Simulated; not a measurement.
```cif
data_inas
_symmetry_space_group_name_H-M 'F-43m'
_symmetry_Int_Tables_number 216
_cell_length_a 6.1868
_cell_length_b 6.1868
_cell_length_c 6.1868
_cell_angle_alpha 90.000
_cell_angle_beta 90.000
_cell_angle_gamma 90.000
_cell_volume 236.81
loop_
_atom_site_label
_atom_site_type_symbol
_atom_site_symmetry_multiplicity
_atom_site_Wyckoff_symbol
_atom_site_fract_x
_atom_site_fract_y
_atom_site_fract_z
_atom_site_occupancy
In1 In 4 a 0.00000 0.00000 0.00000 1
As1 As 4 d 0.25000 0.25000 0.75000 1
_calc_subject 'Is InAs (F-43m) a stable metal?'
_calc_method 'DFT PBE, scalar-relativistic, plane waves, PAW'
_calc_program 'unnamed code'
_calc_settings_of_one_run 'cutoff 420 eV, 4×4×4 k-mesh, Methfessel-Paxton occupations, smearing width 0.2 eV, 2×2×2 q-mesh'
_calc_cost '7 runs, 3.1 min in all on 4 threads of Arm Neoverse V2, shared host (the runs of this entry)'
_calc_notes 'The program’s warnings: phonon interpolation lacks dipole term, phonon interpolation lacks quadrupole term and unresolved pair at count. The crystal may be a metal at this level alone.'
_calc_phonon_run_of_the_rows_without_a_label_of_their_own 'PBE, q 2×2×2, k 4×4×4'
_calc_softest_mode_on_the_q_mesh '41.1 cm⁻¹ at q = (0.5, 0, 0)'
_calc_highest_frequency_solved_or_plainly_interpolated '204 cm⁻¹'
```

[Logs are printed without paths, hosts, clocks, repeated set-up lines and the standing remarks that a program may print on its own settings, such as how far it seeks lower states.]

[Hosts, paths, dates, database ids (printed as entryN), source tags and the programs' standing remarks are cut or masked in the printed files.]
